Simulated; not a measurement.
# HfSiO4 (Hafnon): how G0W0 depends on its starting point

How much of the starting functional survives in the G0W0 gap of HfSiO4 (Hafnon)?

Calculated with an electronic-structure code; G0W0 on several functionals, plane waves, PAW.

**1. Starting point**

Symmetry: I4_1/amd, No. 141, tetragonal system. Conventional cell: a = 6.572 Å, b = 6.572 Å, c = 5.963 Å, α = 90.00°, β = 90.00°, γ = 90.00°. Nearest to Hf lie 8 O at 2.11 to 2.26 Å. Nearest to Si lie 4 O at 1.62 Å. Nearest to O lie 1 Si at 1.62 Å and 2 Hf at 2.11 to 2.26 Å. Farther neighbours and most contacts between anions are not listed.

The cell and positions come from the Crystallography Open Database and are kept as given unless a step says otherwise. Spin-orbit coupling is left out unless a step names it.

**2. G0W0 on PBE**

Now the one-shot GW correction: screening in the RPA, then the self-energy of the levels asked for. This step takes PAW set soft_1 files.

This step: G0W0 on PBE, plane waves, PAW; PAW set soft_1.

The input, input.yaml:

```yaml
crystal:
  lattice:
    - [-3.28625, 3.28625, 2.9816]
    - [3.28625, -3.28625, 2.9816]
    - [3.28625, 3.28625, -2.9816]
  atoms:
    - { symbol: Hf, position: [0.75, 0.25, 0.5] }
    - { symbol: Hf, position: [0.0, 0.0, 0.0] }
    - { symbol: Si, position: [0.25, 0.75, 0.5] }
    - { symbol: Si, position: [0.5, 0.5, 0.0] }
    - { symbol: O, position: [0.1353, 0.3198, 0.8155] }
    - { symbol: O, position: [0.0698, 0.7543, 0.6845] }
    - { symbol: O, position: [0.5043, 0.3198, 0.1845] }
    - { symbol: O, position: [0.0698, 0.3853, 0.3155] }
    - { symbol: O, position: [0.6147, 0.9302, 0.6845] }
    - { symbol: O, position: [0.6802, 0.8647, 0.1845] }
    - { symbol: O, position: [0.2457, 0.9302, 0.3155] }
    - { symbol: O, position: [0.6802, 0.4957, 0.8155] }
kpoints:
  mp_grid: { grid: [4, 4, 4] }
hamiltonian:
  xc: pbe
  pseudopotentials: { kind: paw, paw: { folder: soft_1 } }
scf:
  occupations: { method: fixed }
gw:
  n_empty_bands: 328
  ecut_chi: 108
  qp_bands: [v4, c4]
  qp_kpoints: band_edges
  screening: { model: contour_deformation }
```

Run with:

```bash
dft run input.yaml --threads 4 --pin off --max-ram 138240MiB --backend cuda --events-out ev --progress --plain --runs-dir out --devices 1 --max-vram 26GiB
```

Numbers of over 12 decimals in the logs are rounded to 6 here.

What it wrote:

```text
GPUs: using 1 of 1 available (devices: 1).
Engine: dft, x86_64-unknown-linux-gnu
Pseudopotentials: kind: paw
Pseudopotential: Hf, paw, valence charge 26, recommended cutoff 420 eV (normal), soft_1/Hf.paw
Pseudopotential: Si, paw, valence charge 4, recommended cutoff 420 eV (normal), soft_1/Si.paw
Pseudopotential: O, paw, valence charge 6, recommended cutoff 420 eV (normal), soft_1/O.paw
Functional definition: PBE
  parameter kappa = 0.804
  parameter beta = 0.066725
  exchange = pbe_x(kappa = kappa, mu = beta*pi^2/3)
  correlation = pbe_c(beta = beta)
device memory: the entry about to start is reckoned to put 4.3 GiB on a device that reports 47.6 GiB free (of which the cap on the GPU budget leaves the run 26.0 GiB)
GPU FFT provider: cuFFT
GPU libraries: cuBLAS 13.8.2, cuFFT 12.4.0, cuSOLVER 12.3.4
Crystal: 12 atoms, lattice volume = 128.798 Å³
Basis set: ecut = 420 eV, 2513 PW (Γ)
Bands: 66, of which v1, the nominal top of the filled ones, is band 54 counted from 1 (53 counted from 0)
Symmetry: 16 space group operations
Space group: I41/amd (ITA 141), of the structure as read, at distance tolerance 5.1e-5 Å
k-points: 13 of 64
Non-local potential: Hf, projectors of the file, l = 0: 3, l = 1: 2, l = 2: 2, l = 3: 3
Non-local potential: Si, projectors of the file, l = 0: 2, l = 1: 2, l = 2: 1
Non-local potential: O, projectors of the file, l = 0: 2, l = 1: 2, l = 2: 1
PAW form: soft (Blöchl's): semilocal exchange-correlation on the pseudo side does not see the compensation charge
PAW one-centre angular grid: Hf, 590 points (default); XC on 64 Gauss nodes
PAW one-centre angular grid: Si, 110 points (default); XC on 64 Gauss nodes
PAW one-centre angular grid: O, 110 points (default); XC on 64 Gauss nodes
Initial density: superposition of atomic densities (chi_scale 0.1, normalization cell, long waves kept (reshape's long-wave potential 0.03 eV rms))
Initial wavefunctions: pseudopotential atomic-orbital guess
GPU buffer pool allocated for 64000 grid points (all kernels)
GPU transforms: local potential and band sums: pruned to the plane-wave sphere, on 40×40×40
Functional: x = pbe(κ = 0.804, μ = 0.219515), c = pbe(β = 0.066725)
SCF iter   1: F=—  HF=-37280.946679 eV  |F-HF|=—  |Δ(HF+E_count)|=         —  Δρ=1.11e-1  dr2=2.33e1  ethr=3.10e-3  ⟨swp⟩=5.0  Hψ=3021  notcnv=0  defer=119
preconditioner: auto → Resta (q_TF=auto, 2.649 Å⁻¹)  ε∞=4.8  [insulator: Δε(μ)=3.444 eV  Ē_g=16.031 eV  n_scr=42 (ndim 8)  ℏωp=31.4 eV  f_vac=0.000  ε∞_Penn≈4.8]
SCF iter   2: F=—  HF=-37274.931844 eV  |F-HF|=—  |Δ(HF+E_count)|=    6.01e0  Δρ=5.10e-2  dr2=4.51e0  ethr=3.10e-3  ⟨swp⟩=3.0  Hψ=1817  notcnv=0  defer=123
SCF iter   3: F=—  HF=-37273.696013 eV  |F-HF|=—  |Δ(HF+E_count)|=    1.24e0  Δρ=2.44e-2  dr2=6.97e-1  ethr=3.10e-3  ⟨swp⟩=2.5  Hψ=1447  notcnv=0  defer=119
SCF iter   4: F=—  HF=-37273.314254 eV  |F-HF|=—  |Δ(HF+E_count)|=   3.82e-1  Δρ=1.07e-2  dr2=9.70e-2  ethr=6.46e-4  ⟨swp⟩=2.9  Hψ=1648  notcnv=0  defer=123
SCF iter   5: F=—  HF=-37273.373200 eV  |F-HF|=—  |Δ(HF+E_count)|=   5.89e-2  Δρ=2.68e-3  dr2=1.02e-2  ethr=8.98e-5  ⟨swp⟩=2.0  Hψ=1651  notcnv=0  defer=130
SCF iter   6: F=—  HF=-37273.374869 eV  |F-HF|=—  |Δ(HF+E_count)|=   1.67e-3  Δρ=1.72e-3  dr2=2.32e-3  ethr=9.40e-6  ⟨swp⟩=2.2  Hψ=1463  notcnv=0  defer=130
SCF iter   7: F=—  HF=-37273.374455 eV  |F-HF|=—  |Δ(HF+E_count)|=   4.13e-4  Δρ=5.80e-4  dr2=4.53e-4  ethr=2.15e-6  ⟨swp⟩=2.0  Hψ=1501  notcnv=0  defer=130
SCF iter   8: F=—  HF=-37273.374933 eV  |F-HF|=—  |Δ(HF+E_count)|=   4.78e-4  Δρ=9.31e-5  dr2=1.17e-5  ethr=4.20e-7  ⟨swp⟩=2.0  Hψ=1506  notcnv=0  defer=116
SCF iter   9: F=—  HF=-37273.374948 eV  |F-HF|=—  |Δ(HF+E_count)|=   1.47e-5  Δρ=3.42e-5  dr2=1.51e-6  ethr=1.09e-8  ⟨swp⟩=2.0  Hψ=1534  notcnv=0  defer=65
SCF iter  10: F=-37273.374948 eV  HF=-37273.374948 eV  |F-HF|=8.11e-9  |Δ(HF+E_count)|=   5.87e-8  Δρ=3.50e-6  dr2=1.76e-8  ethr=9.26e-11  ⟨swp⟩=10.5  Hψ=4191  notcnv=0
SCF 1 converged in 10 iterations: F = -37273.374948 eV  dr2 = 1.76e-8
  greatest PAW one-centre occupation: 0.999 electrons in one spin orbital (limit 2), on the Hf atom at site 1 (counted from 0), in its partial waves of l = 0
device memory: the entry about to start is reckoned to put 5.5 GiB (of the 5.6 GiB reckoned in all, the device holds 0.1 GiB already) on a device that reports 47.5 GiB free (of which the cap on the GPU budget leaves the run 26.0 GiB)
NSCF: frozen V_eff on 13 k-points
the band table was solved once the SCF had ended and its energy, with any forces and stress, was formed, with the checks that follow a solve (3393 applications of the Hamiltonian). They found nothing against the state; the energy, forces and stress were not computed again (output.eigenvalues in the input reference)
device memory: the entry about to start is reckoned to put 6.0 GiB on a device that reports 47.5 GiB free (of which the cap on the GPU budget leaves the run 26.0 GiB)
NSCF: frozen V_eff on 13 k-points
G₀W₀ screening: q 1/13
[... further progress lines ...]
device memory: the entry about to start is reckoned to put 1.0 GiB on a device that reports 47.3 GiB free (of which the cap on the GPU budget leaves the run 26.0 GiB)
NSCF: frozen V_eff on 1 k-points
SCF converged after 10 iterations
Free energy (F): -37273.374948 eV
Harris-Foulkes:  -37273.374948 eV  (|F-HF|=8.11e-9)
Internal energy: -37273.374948 eV  (E = F + TS)
E sigma→0 (E₀):  -37273.374948 eV
Fermi energy:    9.442400 eV
--- Per-component energies (eV) ---
  E_band       = -274.576571
  E_kinetic    = 2265.707639
  E_local      = -18426.299312  (includes V_loc(G=0)·N_el)
  E_nonlocal   = 593.294804
  E_hartree    = 8558.108426
  E_xc         = -1223.114673
  E_vxc        = -1342.095228  (∫ρ·V_xc dr)
  E_paw        = -17729.666712  (= ΣΔE_a)
  E_vpaw       = -481.397773  (= ΣTr[D̂ρ^β])
  E_aug_tail   = 0.006530  (compensation charges beyond the density's cutoff)
  E_ewald      = -11311.411650
  E_smearing   = -0.000000  (= −TS)
  E_closure    = -0.000000  (closes the sum)
  Σ components = -37273.374948   (vs F -37273.374948, Δ=0.00e0)
--- Band table (eV; the first three rows and the last of 13) ---
  k-point 0: bands = [... 50 lower, 8.8815, 8.8815, 8.8968, 9.4424, 15.2888, 15.5598, 15.7007, 15.7424, ... 8 higher]
  k-point 1: bands = [... 50 lower, 8.6097, 8.7360, 8.8812, 9.2003, 15.0981, 15.1530, 15.6623, 15.7288, ... 8 higher]
  k-point 2: bands = [... 50 lower, 8.5345, 8.5345, 8.8578, 8.8578, 14.9145, 14.9145, 16.0285, 16.0285, ... 8 higher]
  k-point 12: bands = [... 50 lower, 8.3619, 8.3619, 8.5819, 8.5819, 15.7490, 15.7490, 16.1382, 16.1382, ... 8 higher]
--- G₀W₀: contour deformation, 6 samples at zero and on the imaginary axis and 2 off it, 64 q-points, 328 empty bands' worth ---
  eigenvalues of the whole cell's RPA ε∞ on this k-mesh (on a slab, of 1 + 4πα/V) = 3.6965, 3.6965, 3.9042; static W/v taken at q = 0 is 0.265581
  bands read: the sum over 382 bands ends inside a degenerate multiplet in 2 slots, whose members it reads at an even weight; the widest, k=0: bands 382 to 383 (counted from 1) at 1/2 each
  gw.qp_kpoints: band_edges: 12 of 13 stored k-points solved, in 1 pass; an edge of the gap read off the rows below is read off those points alone
    valence top: of the k-points left out ik 12 came nearest to being solved in a further pass, in band 54 (counted from 1, as in the quasiparticle table): it holds the edge there only if its correction is more favourable than any solved in that band by at least 0.828 eV; those differ by 0.125 eV
    conduction bottom: of the k-points left out ik 12 came nearest to being solved in a further pass, in band 57 (counted from 1, as in the quasiparticle table): it holds the edge there only if its correction is more favourable than any solved in that band by at least 1.027 eV; those differ by 0.444 eV
    ik  band        ε_KS         Σx   Σc(E_QP)       V_xc       Z   E_QP_lin       E_QP  E_QP is
     0    51      8.8815   -26.9861     4.5981   -21.5041  0.7857     7.9901     7.9976  root
     0    52      8.8815   -26.9861     4.5981   -21.5041  0.7857     7.9901     7.9976  root
     0    53      8.8968   -26.3592     4.8645   -20.5255  0.7761     7.9172     7.9277  root
     0    54      9.4424   -26.6162     4.7828   -20.9482  0.7789     8.5491     8.5572  root
     0    55     15.2888   -11.9095    -5.0097   -18.1549  0.8140    16.5402    16.5245  root
     0    56     15.5598   -12.2088    -4.7131   -18.1749  0.8120    16.8286    16.8128  root
     0    57     15.7007    -9.2791    -4.1352   -14.3323  0.8400    16.6242    16.6187  root
     0    58     15.7424   -12.6111    -4.7972   -18.6868  0.8203    17.0357    17.0209  root
     1    51      8.6097   -25.9743     4.6139   -20.4001  0.7803     7.6396     7.6494  root
     1    52      8.7360   -26.6458     4.5564   -21.1918  0.7844     7.8305     7.8384  root
     1    53      8.8812   -26.4360     4.7726   -20.7068  0.7785     7.9147     7.9246  root
     1    54      9.2003   -26.3665     4.7865   -20.6494  0.7784     8.2605     8.2697  root
     1    55     15.0981   -11.5275    -4.8690   -17.5820  0.8188    16.2970    16.2836  root
     1    56     15.1530   -11.1943    -4.6129   -16.9507  0.8211    16.3080    16.2964  root
     1    57     15.6623   -12.1503    -4.6640   -18.0468  0.8240    16.9079    16.8948  root
     1    58     15.7288   -12.0932    -4.7767   -18.1087  0.8231    16.9812    16.9676  root
     2    51      8.5345   -25.9914     4.7337   -20.2590  0.7783     7.5248     7.5359  root
     2    52      8.5345   -25.9914     4.7337   -20.2590  0.7783     7.5248     7.5359  root
     2    53      8.8578   -26.2220     4.7744   -20.4703  0.7781     7.8700     7.8805  root
     2    54      8.8578   -26.2220     4.7744   -20.4703  0.7781     7.8700     7.8805  root
     2    55     14.9145   -10.9846    -4.6503   -16.7501  0.8236    16.0405    16.0296  root
     2    56     14.9145   -10.9846    -4.6503   -16.7501  0.8236    16.0405    16.0296  root
     2    57     16.0285   -11.7020    -4.7555   -17.6779  0.8232    17.2622    17.2489  root
     2    58     16.0285   -11.7020    -4.7555   -17.6779  0.8232    17.2622    17.2489  root
[...]
11    51      8.3700   -26.0791     4.6793   -20.4071  0.7798     7.3665     7.3773  root
    11    52      8.3700   -26.0791     4.6793   -20.4071  0.7798     7.3665     7.3773  root
    11    53      8.6994   -26.2719     4.6993   -20.6064  0.7797     7.7232     7.7332  root
    11    54      8.6994   -26.2719     4.6993   -20.6064  0.7797     7.7232     7.7332  root
    11    55     15.3171   -11.9958    -4.6359   -17.8378  0.8160    16.5368    16.5231  root
    11    56     15.3171   -11.9958    -4.6359   -17.8378  0.8160    16.5368    16.5231  root
    11    57     16.1319   -12.3724    -4.8867   -18.5535  0.8185    17.4422    17.4263  root
    11    58     16.1319   -12.3724    -4.8867   -18.5535  0.8185    17.4422    17.4263  root
```

The job ended after 27 s (1 × NVIDIA H100 80GB HBM3 (shared by 3 runs) with 4 threads of AMD EPYC 7R13 (Zen 3), shared host; peak memory 1.6 GiB; 46 s of CPU time).

Numbers from this step:

| Property | Result |
| --- | --- |
| bands summed | 382 |
| RPA ε∞ on this mesh (eigenvalues) | 3.697, 3.697, 3.904 |
| plane waves in the screening matrix | 345 |
| q-points in the mesh | 64 |
| G0W0 gap on the mesh | 7.472 eV |
| k of the valence top | 0, 0, 0 |
| k of the conduction bottom | 0, 0, -0.5 |
| starting gap on the mesh | 5.472 eV |
| Z at the valence top | 0.7789 |
| Z at the conduction bottom | 0.8236 |
| least direct G0W0 gap on the computed points | 7.966 eV |

The gap on the mesh goes from 5.47 eV to 7.47 eV, a correction of +2.00 eV. Between the two edge states, bare exchange in place of the xc potential would open the gap by 11.43 eV, and correlation takes back 9.43 eV.

[end of part 1 of 2]

[Paths, hosts, dates, memory and timing lines, banners, echoed tables and standing remarks are left out of the program output.]

[Logs are printed without paths, hosts, clocks, repeated set-up lines and the standing remarks that a program may print on its own settings, such as how far it seeks lower states.]

[Runs of the session that timed out or met a known fault of the program may be left out.]

[Cells called generated may have been cut or substituted from an entry of the Crystallography Open Database or the Materials Project.]

[Hosts, paths, dates, database ids (printed as entryN), source tags and the programs' standing remarks are cut or masked in the printed files.]
